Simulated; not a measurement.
# Si3N4 (P6_3/m): Ga_Si, q = 0, part 2 of 2

One charge state (0) of a substitutional impurity in Si3N4 (P6_3/m), run in a cell of 126 host atoms with 1 Si taken out and 1 Ga put in.

Plane-wave PAW DFT, PBEsol; relaxation and single points of a defect supercell.

So far: Set-up; Geometry, PBEsol.

## (3) Levels and charges at this geometry

Level of this step: plane-wave PAW DFT, PBEsol; single point of a neutral defect supercell on the structure relaxed with PBEsol; PAW set soft_1.

The relaxed structure is kept and the sampling changed to a 2×2×2 shifted mesh. This run also reports how far each state near the gap is spread, and the spin density at the nuclei.

The sampling is now a 2×2×2 shifted mesh.

q0_M1.point/input.yaml reads:

```yaml
crystal:
  checkpoint: "../q0_M1.relax.run"
  host: checkpoint
basis:
  ecutwfc: 420
  xc_grid: 2
hamiltonian:
  xc: pbesol
  pseudopotentials: { kind: paw, paw: { folder: soft_1 }, xc_functional: pbe }
kpoints:
  mp_grid: { grid: [2, 2, 2], shift: [0.5, 0.5, 0.5] }
magnetization:
  spin_polarized: true
  initial_magnetization: 1
  spin_locking: { lock_magnetization: hard }
scf:
  occupations: { method: fermi_dirac, width: 0.01 }
  max_iter: 100
output:
  forces: true
  eigenvalues: true
  charged_corrections:
    epsilon: [4.29, 4.29, 4.37]
    static_epsilon: [8.29, 8.29, 8.25]
    defect_position: [0.352834, 0.473222, 0.583333]
  eigenstates: { localisation: true }
  populations: true
  efg: {}
checkpoint:
  read: "../q0_M1.relax.run"
  write: "../q0_M1.point.run"
  compress: false
  write_wavefunctions: false
  write_every: 100000
```

On the command line:

```console
> dft run input.yaml --threads 4 --pin off --max-ram 15073MiB --backend cpu --events-out ev --progress --plain --runs-dir out
```

Numbers of over 12 decimals in the logs are rounded to 6 here.

The program printed:

```text
[...]
crystal.checkpoint: the structure is that of <dir>, a `relax` run, at its step 7: its result, under pbesol at a charge of 0 e; 126 atoms read, 0 with a starting moment; crystal.structure_sha256 for this input is
[...]
Crystal: 126 atoms, lattice volume = 1318.628 Å³
Basis set: ecut = 420 eV, 25805 PW (Γ), exchange–correlation on 180×180×120 points (8 copies of the dense FFT grid, shifted against one another)
Bands: 419, of which v1, the nominal top of the filled ones, is band 293 counted from 1 (292 counted from 0)
Symmetry: 1 space group operations
[...]
k-points: 4 of 8 (time reversal used)
[...]
Stability of the state it starts from, as read at its close in the collinear treatment: not read negative (Ritz values of 1 − χ₀K, real part plus size of imaginary part, from 1.0 to 1.7, by its mixing steps under no symmetry); [...]
Starting moments: Σ|m| = 1 μB on 126 of 126 sites; this step starts from the density that it was given
[...]
iter 1 solved again at ethr=3.65e-5 eV; its pass at ethr=3.10e-3 eV (dr2=2.13e-1 eV) is discarded
[...]
SCF iter  11: F=-64082.491743 eV  HF=-64082.491743 eV  |F-HF|=8.95e-10  |Δ(HF+E_count)|=   4.58e-9  Δρ=2.71e-7 (↑1.71e-7 ↓2.71e-7)  dr2=2.90e-9  dr2_m=1.69e-10  M=1.000 μB ∫|m|=1.083 μB  ethr=5.33e-12  ⟨swp⟩=3.0  Hψ=6804  notcnv=0
SCF 1 converged in 11 iterations: F = -64082.491743 eV  dr2 = 2.90e-9
[...]
SCF converged after 11 iterations
[...]
Magnetization: 1.0000 μB (293.0000 up, 292.0000 down)
Absolute magnetization: 1.0843 μB (∫|ρ↑−ρ↓|, with the PAW one-centre terms)
[...]
Per-site moments (μB) at R_I (Å): [(-8.457437246421257e-5, 0.713093), (-0.000169424, 0.695405), (-8.884269824124945e-5, 0.712512), [... 123 left out ...]
Free energy (F): -64082.491743 eV
[...]
Internal energy: -64082.484828 eV  (E = F + TS)
E sigma→0 (E₀):  -64082.488286 eV
Entropy (-TS):   -0.006915 eV (-0.055 meV/atom)
Fermi energy:    8.041368 (↑ 10.352939, ↓ 8.041368) eV
[...]
--- Forces (eV/Å), atoms counted from 1 ---
  atom   1  Si     0.01529662    -0.02200703    -0.00014122
  atom   2  Si     0.11322284    -0.09522027     0.00945854
  [... 41 atoms left out ...]
  atom  44  Ga     0.07213714    -0.07920871    -0.00646712
  [... 7 atoms left out ...]
  atom  52  Si    -0.00094105     0.16891995    -0.00588926
  [... 3 atoms left out ...]
  atom  56  Si    -0.14972118    -0.08609118    -0.01832600
  [... 5 atoms left out ...]
  atom  62  N      0.03485816    -0.02053068     0.00781962
  [... 4 atoms left out ...]
  atom  67  N     -0.03870946    -0.00515347     0.00481641
  [... 3 atoms left out ...]
  atom  71  N     -0.02599304     0.06694126     0.00707050
  [... 14 atoms left out ...]
  atom  86  Si     0.12762758    -0.10412346     0.00489450
  [... 4 atoms left out ...]
  atom  91  Si     0.04248533    -0.01757747    -0.03078754
  [... 21 atoms left out ...]
  atom 113  N     -0.02559839     0.06030740    -0.00403647
  [... 13 atoms left out ...]
  max |Σ_I F_I| component: 6.56e-6 eV/Å
--- PAW observables at the nuclei: V_zz in 10²¹ V/m², potentials from the cell's mean, atoms counted from 1 ---
  [... 2 lines on atoms farther from the defect left out ...]
  atom   2  Si V_zz =    -1.629086   η = 0.5116   by run symmetry: allowed
            electrostatic potential = -1360.111580 V   contact ρ = 12820.594344 e/Å³   contact ρ_s (e/Å³): all electrons -0.036126, valence -0.035737
  [... 82 lines on atoms farther from the defect left out ...]
  atom  44  Ga V_zz =    -1.531768   η = 0.7745   by run symmetry: allowed
[...]
atom  52  Si V_zz =    -1.398143   η = 0.6610   by run symmetry: allowed
[...]
atom  56  Si V_zz =    +1.495558   η = 0.9798   by run symmetry: allowed
[...]
atom  62  N  V_zz =    -1.547854   η = 0.7478   by run symmetry: allowed
[...]
atom  67  N  V_zz =    -3.964026   η = 0.1877   by run symmetry: allowed
[...]
atom  71  N  V_zz =    -3.802910   η = 0.0456   by run symmetry: allowed
[...]
atom  86  Si V_zz =    -1.641519   η = 0.5014   by run symmetry: allowed
[...]
atom  91  Si V_zz =    -1.796144   η = 0.7798   by run symmetry: allowed
[...]
atom 113  N  V_zz =    -3.805252   η = 0.0499   by run symmetry: allowed
[...]
--- Band table (eV; the first three rows and the last of 8) ---
[...]
[... further k-points left out ...]
--- Löwdin populations: 126 sites ---
  site symbol       q [e]    m [muB]
     0     Si      2.6427    -0.0007
     1     Si      2.6431    -0.0029
  [... 41 atoms left out ...]
    43     Ga     12.1838    -0.0060
  [... 7 atoms left out ...]
    51     Si      2.6404    -0.0032
  [... 3 atoms left out ...]
    55     Si      2.6412    -0.0037
  [... 5 atoms left out ...]
    61      N      5.8416     0.1825
  [... 4 atoms left out ...]
    66      N      5.8879     0.0344
  [... 3 atoms left out ...]
    70      N      5.8912     0.0319
  [... 14 atoms left out ...]
    85     Si      2.6431    -0.0029
  [... 4 atoms left out ...]
    90     Si      2.6409    -0.0017
  [... 21 atoms left out ...]
   112      N      5.8915     0.0312
  [... 13 atoms left out ...]
  spilling = 0.013727 (of n_electrons = 585.000000)
```

It took 5.7 min on 4 threads of Intel Xeon Platinum 8259CL at 2.50GHz (Skylake/Cascade Lake), shared host; peak memory 10 GiB; 21 min of CPU time.

Under PBEsol at a 2×2×2 shifted mesh the largest force component on this structure is 0.17 eV/Å, so it isn't at rest in these settings.

From eigenstates.tsv, first k-point; energies on the run's zero. The participation number counts the atoms that a state is spread over, of 126; bands count from 0.

```csv
spin,band,energy (eV),occupation,participation,largest share on,share
down,287,7.658,1.00,45.4,N106,0.07
down,288,7.722,1.00,51.4,N71,0.07
down,289,7.788,1.00,39.7,N64,0.08
down,290,7.857,1.00,43.4,N66,0.07
down,291,7.941,1.00,37.2,N67,0.10
down,292,8.037,0.60,9.2,N62,0.27
down,293,12.689,0.00,93.9,Si57,0.02
down,294,12.753,0.00,112.7,Si53,0.02
down,295,12.777,0.00,96.0,Si100,0.03
down,296,12.968,0.00,89.4,Si93,0.02
down,297,13.006,0.00,93.0,Si56,0.02
up,287,7.620,1.00,58.2,N106,0.04
up,288,7.675,1.00,48.6,N71,0.06
up,289,7.748,1.00,33.7,N23,0.06
up,290,7.795,1.00,34.3,N24,0.07
up,291,7.863,1.00,56.5,N62,0.06
up,292,7.923,1.00,40.2,N67,0.08
up,293,12.686,0.00,93.9,Si15,0.02
up,294,12.749,0.00,112.8,Si53,0.02
up,295,12.775,0.00,96.2,Si100,0.03
up,296,12.966,0.00,89.6,Si93,0.02
up,297,13.003,0.00,93.2,Si56,0.02
```

Löwdin populations of the atoms near the centre, and their excess over far atoms of the same element, which can also hold differences between inequivalent host sites (the log counts sites from 0):

```csv
atom,distance from the centre (Å),electrons,excess
Ga44,0.03,12.184,-
N67,1.86,5.888,-0.014
N62,1.87,5.842,-0.061
N113,1.87,5.892,-0.011
N71,1.88,5.891,-0.011
Si86,2.91,2.643,0.000
Si2,2.92,2.643,0.000
Si56,3.04,2.641,-0.002
```

The largest moments in the atoms' spheres: N62 0.12, N104 0.05, N20 0.05, N67 0.02, N71 0.02, N113 0.02 μB.

Contact couplings A = (2/3) μ0 ge μB gN μN ρs / (2S h), for each element's most abundant magnetic isotope:

```csv
atom,isotope,distance from the centre (Å),contact spin density (e/Å³),A (MHz)
Ga44,69Ga,0.03,-0.176,-28.1
Si56,29Si,3.04,-0.0591,7.8
Si52,29Si,3.05,-0.0590,7.8
Si86,29Si,2.91,-0.0362,4.8
Si2,29Si,2.92,-0.0361,4.8
Si94,29Si,4.18,-0.0279,3.7
Si10,29Si,4.18,-0.0277,3.6
Si98,29Si,4.18,-0.0272,3.6
N62,14N,1.87,0.0746,3.6
Si14,29Si,4.18,-0.0269,3.5
```

From the caveats of place-levels on the PBEsol run of this state at a 2×2×2 shifted mesh, each cut to its opening words:

- charge 0 (1 μB): its displacements don't fall off away from the defect: farther atoms stand 0.013 Å off the host's places

## (4) Summary of results

```yaml
charge: 0
total_moment: 1.00 μB, locked in the input
energy_gained_in_the_first_finished_relaxation_of_this_state_as_set_up: 5.41 eV, from the randomly displaced start
largest_displacement_from_the_ideal_sites: 0.14 Å
neighbours_of_ga44: N 1.86, N 1.86, N 1.88, N 1.89, Si 2.92, Si 2.92 Å
move_of_ga44_off_its_site: 0.03 Å
states_at_the_filling_edge: filled in part
largest_moment_in_an_atom_s_sphere: 0.12 μB on N62
```

**Reading.** At charge 0 the cell relaxes by 5.41 eV from its start (a figure that depends in part on that start) in its first finished relaxation; after the last one (PBEsol) atoms stand up to 0.14 Å from the ideal sites. place-levels (PBEsol) holds charge 0 at 1 μB, and puts (+1/0) at 0.00 eV (with band filling) and (0/−1) at 0.11 eV above the valence top, with a gap of 4.19 eV. The energy fell by 5.407 eV from the randomly displaced start; against the sites as typed, N71 ends farthest off, by 0.14 Å, once the mean shift is taken out. Under PBEsol at a 2×2×2 shifted mesh, some levels at the filling edge are filled in part, under a smearing of 0.01 eV. Limits: the images are only 8.7 Å apart; PBEsol makes the gap too small and tends to spread out bound carriers; force components of up to 0.17 eV/Å remain in a run at the final settings.

[Logs are printed without paths, hosts, clocks, repeated set-up lines and the standing remarks that a program may print on its own settings, such as how far it seeks lower states.]

[Hosts, paths, dates, database ids (printed as entryN), source tags and the programs' standing remarks are cut or masked in the printed files.]

[A defect's name tells the site on which it was built; relaxed atoms can leave that site.]

[For some hosts the program warned that the k-mesh of the response run may be too coarse for force constants and the static dielectric constant; such warnings are not shown here.]
